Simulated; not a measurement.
# Angle-resolved view of monolayer T-SnSe2, part 2 of 2

Wanted: the bands by layer, the work function or ionisation potential, and valence spectra of monolayer T-SnSe2. Spin–orbit coupling is left out of the bands unless a step names it.

DFT, LDA, plane-wave PAW, default files, scalar-relativistic.

So far, work function, upper face (eV): step 3 (relaxation) 5.70.

### Step 4. Bands by layer (continued)

Maxima picked by a test of local sharpness, so broad peaks and shoulders can be missing; peaks within 0.45 eV of a curve's cut are left out. Valence peaks, by row:

```
photon energy (eV)  binding energy (eV)  height (% of the maximum within 13 eV)  main shell  its share (%)
              40.8                 21.5                                    3504       Sn 4d          99.95
              40.8                 12.3                                   47.87       Se 4s          76.64
              40.8                  7.6                                   22.37       Se 4p          60.21
              40.8                  6.5                                   16.09       Se 4p          57.11
              40.8                 4.65                                   32.56       Se 4p          75.06
              40.8                    3                                   61.76       Se 4p          83.01
              40.8                 1.25                                     100       Se 4p          94.86
               400                 21.5                                    3134       Sn 4d          99.93
               400                 12.3                                     100       Se 4s          90.25
               400                  7.6                                   32.34       Sn 5s          45.55
               400                  6.5                                   24.64       Se 4p          36.47
               400                 4.65                                   31.17       Se 4p          76.67
               400                    3                                   60.24       Se 4p          83.23
               400                 1.25                                   97.72       Se 4p          94.92
              1487                 21.5                                    1987       Sn 4d          99.89
              1487                 12.3                                     100       Se 4s          91.56
              1487                  7.6                                   31.31       Sn 5s          50.61
              1487                  6.5                                    23.8       Se 4s          36.69
              1487                 4.65                                   28.21       Se 4p          71.42
              1487                    3                                   53.35       Se 4p          79.22
              1487                 1.25                                   82.38       Se 4p          94.92
              5950                 21.5                                   466.4       Sn 4d          99.64
              5950                 12.3                                     100       Se 4s           94.8
              5950                  7.6                                   29.03       Sn 5s          67.58
              5950                  6.5                                   21.67       Sn 5s          41.99
              5950                  4.7                                   16.09       Se 4p          57.21
              5950                    3                                   29.04       Se 4p          66.76
              5950                  1.3                                   38.58       Se 4p          92.65
```

From the Fermi level. Planar mean, electrostatic potential against z:

```csv
z (Å),"planar mean, electrostatic potential (eV)"
0,5.70
1,5.70
2,5.70
3,5.70
4,5.70
5,5.67
6,5.10
7,-1.44
8,-4.19
9,-1.40
10,-4.37
11,-1.71
12,5.01
13,5.67
14,5.70
15,5.70
16,5.70
17,5.70
```

Shapes are the site's partial DOS without matrix elements, which overweights lines from ligand s bands. Table of intensity by emission energy less the core level's binding energy, zero at the Fermi level; read off at these points; values in % of the unpolarised maximum:

```csv
emission energy less the core level's binding energy (eV),Se K-beta valence,"Se K-beta valence, E along x","Se K-beta valence, E along y","Se K-beta valence, E along z",Se L3-N1
-23.0,0.792,0.772,0.772,0.833,0.513
-22.0,1.09,1.06,1.06,1.14,1.06
-21.0,1.16,1.14,1.14,1.20,1.09
-20.0,1.03,1.01,1.01,1.08,0.893
-19.0,1.05,1.03,1.03,1.10,1.11
-18.0,1.17,1.14,1.14,1.23,1.55
-17.0,1.36,1.32,1.32,1.45,2.38
-16.0,1.67,1.59,1.59,1.82,4.27
-15.0,2.20,2.04,2.04,2.52,10.7
-14.0,3.01,2.77,2.77,3.49,34.2
-13.0,3.57,3.40,3.40,3.89,76.5
-12.0,3.85,3.80,3.80,3.94,78.9
-11.0,4.49,4.55,4.55,4.36,17.4
-10.0,6.08,6.32,6.32,5.60,6.54
-9.0,9.54,10.2,10.2,8.16,4.19
-8.0,16.4,17.9,17.9,13.5,6.01
-7.0,22.7,22.9,22.9,22.3,10.8
-6.0,28.2,27.8,27.8,29.1,7.77
-5.0,42.1,43.9,43.9,38.7,4.61
-4.0,60.8,61.7,61.7,58.9,4.83
-3.0,79.5,77.1,77.1,84.2,4.86
-2.0,95.0,87.0,87.0,111,2.81
-1.5,99.9,89.9,89.9,120,2.28
-1.4,99.8,89.8,89.8,120,2.16
-1.0,94.0,86.1,86.1,110,1.68
0.0,54.8,53.6,53.6,57.3,0.753
1.0,26.4,25.9,25.9,27.4,0.463
```

Window up to 6.7 eV. Shell moments, by row:

```csv
element,shell,occupied states an atom,centre of occupied part (eV),rms width of occupied part (eV),centre up to the window's top (eV),rms width up to the window's top (eV)
Se,4s,1.833,-11.71,2.783,-10.55,4.935
Se,4p,4.411,-2.717,2.296,-1.203,3.438
Sn,5s,1.294,-8.22,2.842,-4.908,5.16
Sn,5p,2.086,-5.818,4.238,0.6055,5.813
Sn,4d,9.998,-21.42,1.076,-21.41,1.114
```

The spectra weight each projected shell by its atomic cross section (Dirac–Hartree–Slater) and angular factor, for linear light with the analyser at 54.7° from the polarisation. Broadening, on top of any smearing of the DOS itself: a Gaussian of 0.45 eV and a Lorentzian of 0.05 eV plus 0 times the binding energy (full widths), Fermi edge at 300 K. Each atom is damped by exp[−depth/(λ cos θ)], θ = 0° from the normal, λ from the universal curve. Curves are cut 10 eV under the photon energy, above any shell that the free atom's threshold puts out of reach, or at the lower edge of the window: 23.4 eV at 40.8 eV, 23.4 eV at 400 eV, 23.4 eV at 1486.7 eV and 23.4 eV at 5950 eV. Dipole terms alone, which is rough above 3 keV; no background, satellites or final-state effects.

Share of each shell in the spectrum's area (%), by photon energy:

| shell | 40.8 eV | 400 eV | 1486.7 eV | 5950 eV |
| --- | --- | --- | --- | --- |
| Se 4s | 2.1 | 5.6 | 8.2 | 24.1 |
| Se 4p | 9.9 | 10.3 | 12.7 | 16.4 |
| Sn 5s | 0.5 | 1.0 | 1.6 | 5.8 |
| Sn 5p | 1.2 | 0.9 | 1.6 | 3.6 |
| Sn 4d | 86.3 | 82.1 | 75.9 | 50.2 |

Regions along c: top from 10.2 to 14.6 Å, middle from 8.3 to 9.8 Å.

States with weight above 0.08 nearest the zero at K of the zone, within the window kept, -7.8 to 4.9 eV (levels that the program groups as degenerate share a row):

| E (eV) | weight, total | weight, top | weight, middle |
| --- | --- | --- | --- |
| -7.85 | 1.00 | 0.14 | 0.51 |
| -4.35 | 2.00 | 0.51 | 0.67 |
| -3.99 | 1.00 | 0.33 | 0.12 |
| -1.41 | 2.00 | 0.68 | 0.35 |
| 1.41 | 1.00 | 0.35 | 0.23 |
| 4.78 | 2.00 | 0.53 | 0.74 |

States with weight above 0.08 nearest the zero at Γ of the zone, within the window kept, -7.8 to 4.9 eV (levels that the program groups as degenerate share a row):

```
E (eV)  weight, total  weight, top  weight, middle
 -6.29           1.00         0.27            0.39
 -1.79           1.00         0.32            0.19
 -0.85           2.00         0.63            0.37
 -0.40           2.00         0.71            0.25
  1.34           1.00         0.24            0.27
  2.73           1.00         0.23            0.27
  4.31           2.00         0.34            0.99
```

States with weight above 0.08 nearest the zero at M of the zone, within the window kept, -7.8 to 4.9 eV (levels that the program groups as degenerate share a row):

```
E (eV)  weight, total  weight, top  weight, middle
 -7.72           1.00         0.18            0.45
 -5.18           1.00         0.28            0.25
 -2.96           1.00         0.30            0.28
 -2.75           1.00         0.25            0.30
 -1.27           1.00         0.33            0.20
 -0.75           1.00         0.39            0.07
  0.32           1.00         0.28            0.30
  3.62           1.00         0.27            0.21
  4.82           1.00         0.32            0.24
```

The largest force component on a free atom is 0.096 eV/Å. The relaxation held a dispersion term that this run leaves out, so the two needn't agree; the term doesn't enter the levels. At the Fermi level the DOS is 0.00 states/eV a cell, a small value.

### Step 5. A slab without images along the normal

Cutting the Coulomb interaction along the normal removes the images by another route.

Input file input.yaml:

```yaml
crystal:
  lattice:
    - [3.7329506335, 0.0, 0.0]
    - [-1.8664753168, 3.2328300797, 0.0]
    - [0.0, 0.0, 18.055728]
  atoms:
    - { symbol: Se, position: [0.3333333333, 0.6666666667, 0.5876043402] }
    - { symbol: Sn, position: [0.0, 0.0, 0.5] }
    - { symbol: Se, position: [0.6666666667, 0.3333333333, 0.4123956598] }
  periodic: [true, true, false]
kpoints:
  mp_grid: { grid: [12, 12, 1] }
scf:
  occupations: { method: fermi_dirac, width: 0.02 }
  n_extra_bands: 8
hamiltonian:
  xc: lda
  pseudopotentials: { kind: paw }
output:
  forces: true
  write_potential: true
  volumetric_format: []
  dos:
    projected: true
    de: 0.05
    e_range: [-30, 12]
    method: { smearing: { sigma: 0.12, scheme: gaussian } }
```

Command:

```sh
> dft run input.yaml --threads 2 --pin off --max-ram 4096MiB --backend cpu --events-out ev --progress --plain --runs-dir out
```

Elapsed: 7 s, on 2 threads of Arm Neoverse V2, shared host; peak memory 0.58 GiB.

This step gave:

```yaml
fermi_energy: -5.700 eV
gap_by_band_count: 0.6670 eV
```

The DOS has structure finer than the step of the table below, so its rows give means over 1 eV, whole bins alone (the curve runs from -23.4 to 5.97 eV). Peaks (eV: height): total -21.5: 36.1, -12.2: 4.93, -1.3: 4.66, 4.9: 5.42; Se 4p -3.0: 2.89, -2.7: 1.80, -1.3: 4.43, -0.9: 3.56; Se 4s -12.2: 4.38; Sn 5p -3.0: 0.906, 4.1: 1.61, 4.9: 2.38, 5.3: 1.82; Sn 5s -7.7: 1.23, -6.4: 0.498, 1.5: 0.725, 2.0: 0.526.

The DOS by E, zero at the Fermi level; means over each step; values in states/eV/cell:

```csv
E (eV),total,Se 4p,Se 4s,Sn 5p,Sn 5s,Sn 4d
-22,4.47,0.0141,0.0131,0.00152,2.1e-4,4.44
-21,5.53,0.0112,0.00588,0.00137,1.4e-4,5.51
-20,0,0,0,0,0,0
-19,0,0,0,0,0,0
-18,0,0,0,0,0,0
-17,0,0,0,0,0,0
-16,0,0,0,0,0,0
-15,0.00708,2.9e-4,0.00453,1.3e-4,0.00212,0
-14,0.659,0.0304,0.416,0.0701,0.141,3.2e-4
-13,1.61,0.0321,1.19,0.299,0.0787,0.00388
-12,1.73,0.0109,1.51,0.157,0.0280,0.0165
-11,0,0,0,0,0,0
-10,0,0,0,0,0,0
-9,0,0,0,0,0,0
-8,0.705,0.247,0.0462,5.0e-4,0.407,7.9e-4
-7,0.917,0.301,0.164,0.00113,0.445,6.5e-4
-6,0.378,0.140,0.105,1.3e-4,0.130,3.3e-4
-5,1.01,0.607,0.0403,0.347,3.0e-4,8.8e-4
-4,1.39,0.895,0.0570,0.405,0.0124,0.00220
-3,2.23,1.60,0.0714,0.511,0.0208,0.00242
-2,1.88,1.61,0.0255,0.206,0.0157,0.00422
-1,3.24,3.08,0.0147,0.0866,0.0126,0.0133
0,0.352,0.304,8.4e-4,0.00211,0.0342,0.00120
1,1.02,0.609,0.00672,0.0316,0.328,6.2e-4
2,0.884,0.526,0.00944,0.0308,0.292,3.2e-4
3,0.156,0.0193,0.0243,0.0985,3.8e-4,0
4,1.83,0.433,0.129,1.02,0.00973,1.2e-4
5,3.96,0.958,0.0947,1.63,0.00367,2.3e-4
```

Simulated valence spectra by photon energy, shown to 13 eV, since a deeper line would dwarf them at some energies; the 100 % can be that line's tail at the edge; this run's widths, added to any smearing of the DOS itself: Gaussian 0.3 eV, Lorentzian 0.05 eV plus 0.03 an eV of depth. Table of intensity by binding energy, zero at the Fermi level; values in % of the maximum within 13 eV:

```
binding energy (eV)  100 eV  1253.6 eV  1486.7 eV  8047.8 eV
                 -1   0.599      0.925      0.910      0.320
                  0    1.88       3.94       3.90       1.27
                  1    37.9       90.1       89.6       28.5
                  2    16.6       38.6       38.6       14.1
                  3    28.1       63.7       64.1       26.5
                  4    13.2       28.8       29.1       13.0
                  5    11.3       24.8       25.1       11.5
                  6    7.33       9.34       9.67       7.83
                  7    19.6       24.6       25.7       23.8
                  8    11.2       14.8       15.4       14.0
                  9    2.49       2.77       2.80       1.91
                 10    3.04       3.12       3.16       2.20
                 11    6.40       6.25       6.46       5.39
                 12    67.8       63.7       67.4       67.0
```

From the Fermi level. Table of planar mean, electrostatic potential by z:

```csv
z (Å),"planar mean, electrostatic potential (eV)"
0,5.70
1,5.70
2,5.70
3,5.70
4,5.70
5,5.67
6,5.12
7,-1.46
8,-4.19
9,-1.40
10,-4.36
11,-1.71
12,5.01
13,5.67
14,5.70
15,5.70
16,5.70
17,5.70
18,5.70
19,5.70
20,5.70
21,5.70
22,5.70
23,5.70
24,5.70
25,5.70
26,5.70
27,5.70
28,5.70
29,5.70
```

Spectra as before, but with a recipe of its own (widths, and in some runs the light), which changes peak heights and what is resolved: Gaussian 0.3 eV, Lorentzian 0.05 eV plus 0.03 times the binding energy, linear light, analyser at 30°, emission 45° from the normal, Fermi edge at 20 K; some photon energies differ too.

The work function move by 0.00 eV at most against the base run, so this change doesn't matter for them.

### Step 6. Results

| Item | Value |
| --- | --- |
| work function | 5.70 eV |

In words: The Fermi level of monolayer T-SnSe2 lies 5.70 eV below the vacuum. At 1486.7 eV the valence spectrum has its highest listed peaks within 13 eV at 1.2 eV (Se 4p), 3.0 eV (Se 4p), 4.7 eV (Se 4p), 7.6 eV (Sn 5s) and 12.3 eV (Se 4s), and the deeper Sn 4d line at 21.5 eV is higher still (without the spin–orbit splitting that a measurement shows). The shell named is the one with most of the intensity, cross sections included, not always the one with most states there. In the main run, from 1486.7 eV towards hard X-rays the Se 4s share grows by 16 points, as its cross section falls more slowly with photon energy than those of the shells it gains on. With Coulomb interaction cut along the normal, the gap goes from 0.67 to 0.67 eV. Semilocal functionals put filled localised shells such as Sn 4d too near the top of the filled states. Where the gap is narrow, the read-outs count from the Fermi level, which lies inside the gap. Spin–orbit coupling is left out, which matters for the heavy atoms here.

[Logs are printed without paths, hosts, clocks, repeated set-up lines and the standing remarks that a program may print on its own settings, such as how far it seeks lower states.]

[Hosts, paths, dates, database ids (printed as entryN), source tags and the programs' standing remarks are cut or masked in the printed files.]

[Maps of the electrostatic potential energy from the program leave out the sawtooth potential of an applied field or a dipole correction, so their vacuum need not be flat; work functions include it.]
